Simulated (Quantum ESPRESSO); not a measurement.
# Bands by layer and vacuum level of monolayer T-PbI2, part 5 of 6

Wanted: the bands by layer, the work function or ionisation potential, and valence spectra of monolayer T-PbI2.

Quantum ESPRESSO 7.5; DFT, PBEsol, plane waves, ultrasoft GBRV pseudopotentials, scalar-relativistic (the session's first sound run).

So far. Step 2 (The crystal that the slab is cut from): At this level the gap is 2.12 eV on the k-mesh of the self-consistent run, which can miss the band edges.

## Step 6: Bands by layer (continued)

States with weight above 0.08 nearest the zero at K of the zone, within the window kept, -6.9 to 4.6 eV (levels that the program groups as degenerate share a row):

| E (eV) | weight, total | weight, top | weight, middle |
| --- | --- | --- | --- |
| -2.52 | 2.00 | 0.54 | 0.41 |
| -2.26 | 1.00 | 0.35 | 0.04 |
| -0.92 | 2.00 | 0.69 | 0.15 |
| -0.11 | 1.00 | 0.38 | 0.12 |
| 4.02 | 2.00 | 0.40 | 0.78 |
| 4.62 | 1.00 | 0.26 | 0.09 |

States with weight above 0.08 nearest the zero at Γ of the zone, within the window kept, -6.9 to 4.6 eV (levels that the program groups as degenerate share a row):

| E (eV) | weight, total | weight, top | weight, middle |
| --- | --- | --- | --- |
| -6.58 | 1.00 | 0.13 | 0.49 |
| -1.06 | 1.00 | 0.31 | 0.09 |
| -0.83 | 2.00 | 0.71 | 0.16 |
| -0.57 | 2.00 | 0.78 | 0.08 |
| -0.38 | 1.00 | 0.24 | 0.19 |
| 2.45 | 1.00 | 0.23 | 0.12 |
| 3.47 | 2.00 | 0.27 | 0.90 |

States with weight above 0.08 nearest the zero at M of the zone, within the window kept, -6.9 to 4.6 eV (levels that the program groups as degenerate share a row):

| E (eV) | weight, total | weight, top | weight, middle |
| --- | --- | --- | --- |
| -2.94 | 1.00 | 0.29 | 0.16 |
| -1.81 | 1.00 | 0.29 | 0.16 |
| -1.75 | 1.00 | 0.30 | 0.15 |
| -0.87 | 1.00 | 0.35 | 0.08 |
| -0.69 | 1.00 | 0.41 | 0.02 |
| -0.58 | 1.00 | 0.31 | 0.16 |
| 3.27 | 1.00 | 0.23 | 0.18 |
| 4.17 | 1.00 | 0.18 | 0.46 |
| 4.35 | 1.00 | 0.26 | 0.23 |

## Step 7: With spin–orbit coupling: self-consistent run

This step: DFT, PBEsol, plane waves, norm-conserving PseudoDojo pseudopotentials, with spin-orbit coupling (Quantum ESPRESSO 7.5).

Spin–orbit coupling splits and shifts levels of heavy atoms, so the bands are solved again with spinors.

scf.in

```
&control
  calculation = 'scf'
  prefix = 'pes'
  outdir = './tmp'
  pseudo_dir = './pp'
  tprnfor = .true.
/
&system
  ibrav = 0
  nat = 3
  ntyp = 2
  ecutwfc = 70.0
  ecutrho = 280.0
  occupations = 'smearing'
  nbnd = 46
  smearing = 'fd'
  degauss = 0.00147
  noncolin = .true.
  lspinorb = .true.
/
&electrons
  conv_thr = 1.8e-08
  mixing_beta = 0.3
  electron_maxstep = 120
  mixing_mode = 'local-TF'
/
ATOMIC_SPECIES
I 126.9045 I.upf
Pb 207.2000 Pb.upf
CELL_PARAMETERS angstrom
 4.554999710 0.000000000 0.000000000
 -2.277499860 3.944743630 0.000000000
 0.000000000 0.000000000 18.697809220
ATOMIC_POSITIONS crystal
I 0.333333330 0.666666670 0.598584380
Pb 0.000000000 0.000000000 0.500000000
I 0.666666670 0.333333330 0.401415620
K_POINTS automatic
6 6 1 0 0 0
```

Started as:

```sh
$ OMP_NUM_THREADS=1 mpirun -n 4 pw.x -nk 4 -in scf.in > scf.out
```

The log of the run:

```text
[banner, memory and clock lines left out]
Program PWSCF v.7.5 starts

          URL

     Message from routine setup:
     using ibrav=0 with symmetry is DISCOURAGED, use correct ibrav instead

     G-vector sticks info

     bravais-lattice index     =            0
     lattice parameter (alat)  =       8.6077  a.u.
     unit-cell volume          =    2267.2242 (a.u.)^3
     number of atoms/cell      =            3
     number of atomic types    =            2
     number of electrons       =        28.00
     number of Kohn-Sham states=           46
     kinetic-energy cutoff     =      70.0000  Ry
     charge density cutoff     =     280.0000  Ry
     scf convergence threshold =      1.8E-08
     mixing beta               =       0.3000
     number of iterations used =            8  local-TF  mixing
     Exchange-correlation= PBESOL
                           (   1   4  10   8   0   0   0)
     Non magnetic calculation with spin-orbit

     celldm(1)=   8.607702  celldm(2)=   0.000000  celldm(3)=   0.000000
     celldm(4)=   0.000000  celldm(5)=   0.000000  celldm(6)=   0.000000

     crystal axes: (cart. coord. in units of alat)
               a(1) = (   1.000000   0.000000   0.000000 )
               a(2) = (  -0.500000   0.866025   0.000000 )
               a(3) = (   0.000000   0.000000   4.104898 )

     reciprocal axes: (cart. coord. in units 2 pi/alat)
               b(1) = (  1.000000  0.577351 -0.000000 )
               b(2) = (  0.000000  1.154701  0.000000 )
               b(3) = (  0.000000 -0.000000  0.243611 )

     PseudoPot. # 1 for I  read from file:
     ./pp/I.upf
     Pseudo is Norm-conserving + core correction, Zval =  7.0
     Generated using ONCVPSP code by D. R. Hamann
     Using radial grid of 1210 points, 10 beta functions with:
                l(1) =   0
                l(2) =   0
                l(3) =   1
                l(4) =   1
                l(5) =   1
                l(6) =   1
                l(7) =   2
                l(8) =   2
                l(9) =   2
               l(10) =   2

     PseudoPot. # 2 for Pb read from file:
     ./pp/Pb.upf
     Pseudo is Norm-conserving + core correction, Zval = 14.0
     Generated using ONCVPSP code by D. R. Hamann
     Using radial grid of 1760 points, 10 beta functions with:
                l(1) =   0
                l(2) =   0
                l(3) =   1
                l(4) =   1
                l(5) =   1
                l(6) =   1
                l(7) =   2
                l(8) =   2
                l(9) =   2
               l(10) =   2

     atomic species   valence    mass     pseudopotential
     I                 7.00   126.90450     I ( 1.00)
     Pb               14.00   207.20000     Pb( 1.00)

     12 Sym. Ops., with inversion, found

   Cartesian axes

     site n.     atom                  positions (alat units)
         1        I      tau(   1) = (  -0.0000000   0.5773500   2.4571278  )
         2        Pb     tau(   2) = (   0.0000000   0.0000000   2.0524490  )
         3        I      tau(   3) = (   0.5000000   0.2886750   1.6477702  )

     number of k points=     7  Fermi-Dirac smearing, width (Ry)=  0.0015
                       cart. coord. in units 2pi/alat
        k(    1) = (   0.0000000   0.0000000   0.0000000), wk =   0.0277778
        k(    2) = (   0.0000000   0.1924502   0.0000000), wk =   0.1666667
        k(    3) = (   0.0000000   0.3849004   0.0000000), wk =   0.1666667
        k(    4) = (   0.0000000  -0.5773505   0.0000000), wk =   0.0833333
        k(    5) = (   0.1666667   0.2886753   0.0000000), wk =   0.1666667
        k(    6) = (   0.1666667   0.4811254   0.0000000), wk =   0.3333333
        k(    7) = (   0.3333333   0.5773505   0.0000000), wk =   0.0555556

     Dense  grid:   179289 G-vectors     FFT dimensions: (  45,  45, 192)

     Initial potential from superposition of free atoms

     starting charge      27.9975, renormalised to      28.0000

     negative rho (up, down):  6.337E-06 0.000E+00
     Starting wfcs are   34 randomized atomic wfcs +   12 random wfcs

     per-process dynamical memory:   278.7 Mb

     Self-consistent Calculation

     iteration #  1     ecut=    70.00 Ry     beta= 0.30
     Davidson diagonalization with overlap
     ethr =  1.00E-02,  avg # of iterations = 10.7

     Threshold (ethr) on eigenvalues was too large:
     Diagonalizing with lowered threshold

     Davidson diagonalization with overlap
     ethr =  1.34E-04,  avg # of iterations =  8.9

     total energy              =    -192.21581677 Ry
     estimated scf accuracy    <       0.03636041 Ry

     iteration #  2     ecut=    70.00 Ry     beta= 0.30
     Davidson diagonalization with overlap
     ethr =  1.30E-04,  avg # of iterations =  1.0

     total energy              =    -192.20672168 Ry
     estimated scf accuracy    <       0.02247233 Ry

     iteration #  3     ecut=    70.00 Ry     beta= 0.30
     Davidson diagonalization with overlap
     ethr =  8.03E-05,  avg # of iterations =  2.0

     total energy              =    -192.21020379 Ry
     estimated scf accuracy    <       0.00049309 Ry

     iteration #  4     ecut=    70.00 Ry     beta= 0.30
     Davidson diagonalization with overlap
     ethr =  1.76E-06,  avg # of iterations = 11.0

     total energy              =    -192.21023715 Ry
     estimated scf accuracy    <       0.00008660 Ry

     iteration #  5     ecut=    70.00 Ry     beta= 0.30
     Davidson diagonalization with overlap
     ethr =  3.09E-07,  avg # of iterations =  3.6

     negative rho (up, down):  1.613E-04 0.000E+00

     total energy              =    -192.21025046 Ry
     estimated scf accuracy    <       0.00001109 Ry

     iteration #  6     ecut=    70.00 Ry     beta= 0.30
     Davidson diagonalization with overlap
     ethr =  3.96E-08,  avg # of iterations =  4.7

     negative rho (up, down):  2.494E-04 0.000E+00

     total energy              =    -192.21025125 Ry
     estimated scf accuracy    <       0.00000704 Ry

     iteration #  7     ecut=    70.00 Ry     beta= 0.30
     Davidson diagonalization with overlap
     ethr =  2.51E-08,  avg # of iterations =  2.3

     negative rho (up, down):  1.930E-04 0.000E+00

     total energy              =    -192.21025181 Ry
     estimated scf accuracy    <       0.00000085 Ry

     iteration #  8     ecut=    70.00 Ry     beta= 0.30
     Davidson diagonalization with overlap
     ethr =  3.05E-09,  avg # of iterations =  2.0

     negative rho (up, down):  1.362E-04 0.000E+00

     total energy              =    -192.21025136 Ry
     estimated scf accuracy    <       0.00000053 Ry

     iteration #  9     ecut=    70.00 Ry     beta= 0.30
     Davidson diagonalization with overlap
     ethr =  1.90E-09,  avg # of iterations =  2.0

     negative rho (up, down):  5.936E-06 0.000E+00

     total energy              =    -192.21025069 Ry
     estimated scf accuracy    <       0.00000006 Ry

     iteration # 10     ecut=    70.00 Ry     beta= 0.30
     Davidson diagonalization with overlap
     ethr =  2.19E-10,  avg # of iterations =  4.6

     negative rho (up, down):  4.461E-06 0.000E+00

     total energy              =    -192.21025070 Ry
     estimated scf accuracy    <       0.00000004 Ry

     iteration # 11     ecut=    70.00 Ry     beta= 0.30
     Davidson diagonalization with overlap
     ethr =  1.29E-10,  avg # of iterations =  1.7

     End of self-consistent calculation

          k = 0.0000 0.0000 0.0000 ( 22511 PWs)   bands (ev):

   -19.7323 -19.7323 -19.7279 -19.7279 -17.1700 -17.1700 -17.1561 -17.1561
   -17.1474 -17.1474 -14.5266 -14.5266 -13.9820 -13.9820  -9.0948  -9.0948
    -4.3445  -4.3445  -3.8167  -3.8167  -3.2730  -3.2730  -3.0871  -3.0871
    -2.8815  -2.8815  -2.7674  -2.7674  -0.7677  -0.7677   0.6878   0.6878
     1.4241   1.4241   3.0979   3.0979   3.4302   3.4302   4.0610   4.0610
     4.6205   4.6205   5.2420   5.2421   5.2897   5.2897

          k = 0.0000 0.1925 0.0000 ( 22476 PWs)   bands (ev):

   -19.7324 -19.7324 -19.7286 -19.7286 -17.1750 -17.1750 -17.1598 -17.1598
   -17.1453 -17.1453 -14.4086 -14.4086 -13.9109 -13.9109  -9.2138  -9.2138
    -4.6019  -4.6019  -4.2984  -4.2984  -3.6079  -3.6079  -3.4702  -3.4702
    -3.0622  -3.0622  -2.4953  -2.4953  -0.2408  -0.2408   1.0708   1.0708
     1.4920   1.4920   3.4729   3.4729   3.5717   3.5717   4.1645   4.1645
     4.5669   4.5669   4.9249   4.9249   5.3019   5.3019

          k = 0.0000 0.3849 0.0000 ( 22428 PWs)   bands (ev):

   -19.7345 -19.7345 -19.7279 -19.7279 -17.1934 -17.1934 -17.1597 -17.1597
   -17.1396 -17.1396 -14.1242 -14.1242 -13.7840 -13.7840  -9.5232  -9.5232
    -5.3266  -5.3266  -4.7139  -4.7139  -4.0043  -4.0043  -3.8064  -3.8064
    -3.0838  -3.0838  -2.7819  -2.7819   0.1809   0.1809   1.4548   1.4548
     1.9476   1.9476   3.2933   3.2933   4.0703   4.0703   4.4359   4.4359
     5.2168   5.2168   5.4424   5.4424   5.9613   5.9613

          k = 0.0000-0.5774 0.0000 ( 22380 PWs)   bands (ev):

   -19.7360 -19.7360 -19.7272 -19.7272 -17.2031 -17.2031 -17.1592 -17.1592
[...]
5.3208   5.3208   5.6872   5.6872   6.4422   6.4422

          k = 0.1667 0.2887 0.0000 ( 22433 PWs)   bands (ev):

[...]
4.5113   4.5113   5.1116   5.1116   5.6235   5.6238

          k = 0.1667 0.4811 0.0000 ( 22378 PWs)   bands (ev):

[...]
-5.4679  -5.4679  -4.9796  -4.9796  -4.5581  -4.5581  -3.7384  -3.7384
    -3.2740  -3.2740  -2.7154  -2.7154   0.5514   0.5514   1.5969   1.5969
     1.9783   1.9783   3.5716   3.5716   4.7076   4.7076   5.0213   5.0213
     5.1266   5.1266   5.7354   5.7354   5.9278   5.9278

          k = 0.3333 0.5774 0.0000 ( 22410 PWs)   bands (ev):

   -19.7324 -19.7324 -19.7310 -19.7310 -17.1846 -17.1846 -17.1803 -17.1803
   -17.1377 -17.1377 -13.7844 -13.7844 -13.7774 -13.7774  -9.7881  -9.7881
    -5.3135  -5.3135  -5.2107  -5.2107  -5.0029  -5.0029  -3.6127  -3.6127
    -3.4858  -3.4858  -2.6485  -2.6485   0.7616   0.7616   1.6949   1.6949
     2.1848   2.1848   4.5536   4.5536   4.8813   4.8813   4.9641   4.9641
     5.2156   5.2156   5.8649   5.8650   6.0317   6.0318

     the Fermi energy is    -1.6635 ev

!    total energy              =    -192.21025070 Ry
     estimated scf accuracy    <          1.7E-09 Ry
     smearing contrib. (-TS)   =       0.00000000 Ry
     internal energy E=F+TS    =    -192.21025070 Ry

     The total energy is F=E-TS. E is the sum of the following terms:
     one-electron contribution =    -541.81714180 Ry
     hartree contribution      =     277.38579003 Ry
     xc contribution           =     -55.17074735 Ry
     ewald contribution        =     127.39184843 Ry

     convergence has been achieved in  11 iterations

     Forces acting on atoms (cartesian axes, Ry/au):

     atom    1 type  1   force =    -0.00000000   -0.00000000    0.00249126
     atom    2 type  2   force =     0.00000000    0.00000000    0.00000000
     atom    3 type  1   force =     0.00000000    0.00000000   -0.00249126

     Total force =     0.003523     Total SCF correction =     0.000030

     XML data file, charge density, pseudopotentials, collected wavefunctions

                                        0.00s GPU  (     126 calls)
```

Run time: 3.4 min. Hardware: 4 MPI ranks of Arm Neoverse N1, shared host; 14 min of CPU time.

This step gave:

* free energy: -2615.1537 eV
* Fermi energy: -1.663 eV
* gap on the k-mesh: 1.728 eV

## Step 8: With spin–orbit coupling: planar potential

pp.x writes the bare plus Hartree potential and average.x takes its planar mean, whose flat part in the vacuum is the vacuum level.

pp.in

```
&inputpp
  prefix = 'pes'
  outdir = './tmp'
  filplot = 'v.dat'
  plot_num = 11
/
```

average.in

```
1
v.dat
1.0
400
3
3.779
```

Started as:

```sh
$ OMP_NUM_THREADS=1 pp.x -in pp.in > pp.out
$ OMP_NUM_THREADS=1 average.x < average.in > average.out
```

The log of the run:

```text
[banner, memory and clock lines left out]
Program POST-PROC v.7.5 starts

          URL

     ./tmp/pes.save/

     IMPORTANT: XC functional enforced from input :
     Exchange-correlation= PBESOL
                           (   1   4  10   8   0   0   0)
     Any further DFT definition will be discarded
     Please, verify this is what you really want

     G-vector sticks info

     Calling punch_plot, plot_num =  11
     Writing data to file  v.dat
     Message from routine chdens:
     namelist plot not found or invalid, exiting
```

It took 2.3 s on 1 MPI rank.

Numbers from this step:

| Property | Result |
| --- | --- |
| ionisation potential, upper face | 6.195 eV |
| upper vacuum level less the lowest empty level (Kohn–Sham affinity) | 4.468 eV |
| ionisation potential, lower face | 6.195 eV |

From the valence-band maximum. The planar mean, electrostatic potential by z:

| z (Å) | planar mean, electrostatic potential (eV) |
| --- | --- |
| 0.0 | 6.20 |
| 0.5 | 6.20 |
| 1.0 | 6.20 |
| 1.5 | 6.20 |
| 2.0 | 6.20 |
| 2.5 | 6.20 |
| 3.0 | 6.20 |
| 3.5 | 6.19 |
| 4.0 | 6.19 |
| 4.5 | 6.19 |
| 5.0 | 6.17 |
| 5.5 | 6.08 |
| 6.0 | 5.68 |
| 6.5 | 3.97 |
| 7.0 | -1.49 |
| 7.5 | -6.09 |
| 8.0 | -2.92 |
| 8.5 | -0.387 |
| 9.0 | -3.97 |
| 9.5 | -5.25 |
| 10.0 | -1.45 |
| 10.5 | -1.09 |
| 11.0 | -5.62 |
| 11.5 | -4.06 |
| 12.0 | 2.34 |
| 12.5 | 5.27 |
| 13.0 | 5.99 |
| 13.5 | 6.15 |
| 14.0 | 6.18 |
| 14.5 | 6.19 |
| 15.0 | 6.19 |
| 15.5 | 6.20 |
| 16.0 | 6.20 |
| 16.5 | 6.20 |
| 17.0 | 6.20 |
| 17.5 | 6.20 |
| 18.0 | 6.20 |
| 18.5 | 6.20 |

(Part 5 of 6 ends here.)

[Logs are printed without paths, hosts, clocks, repeated set-up lines and the standing remarks that a program may print on its own settings, such as how far it seeks lower states.]

[Hosts, paths, dates, database ids (printed as entryN), source tags and the programs' standing remarks are cut or masked in the printed files.]

[Maps of the electrostatic potential energy from the unnamed code leave out the sawtooth potential of an applied field or a dipole correction, so their vacuum need not be flat; work functions include it.]
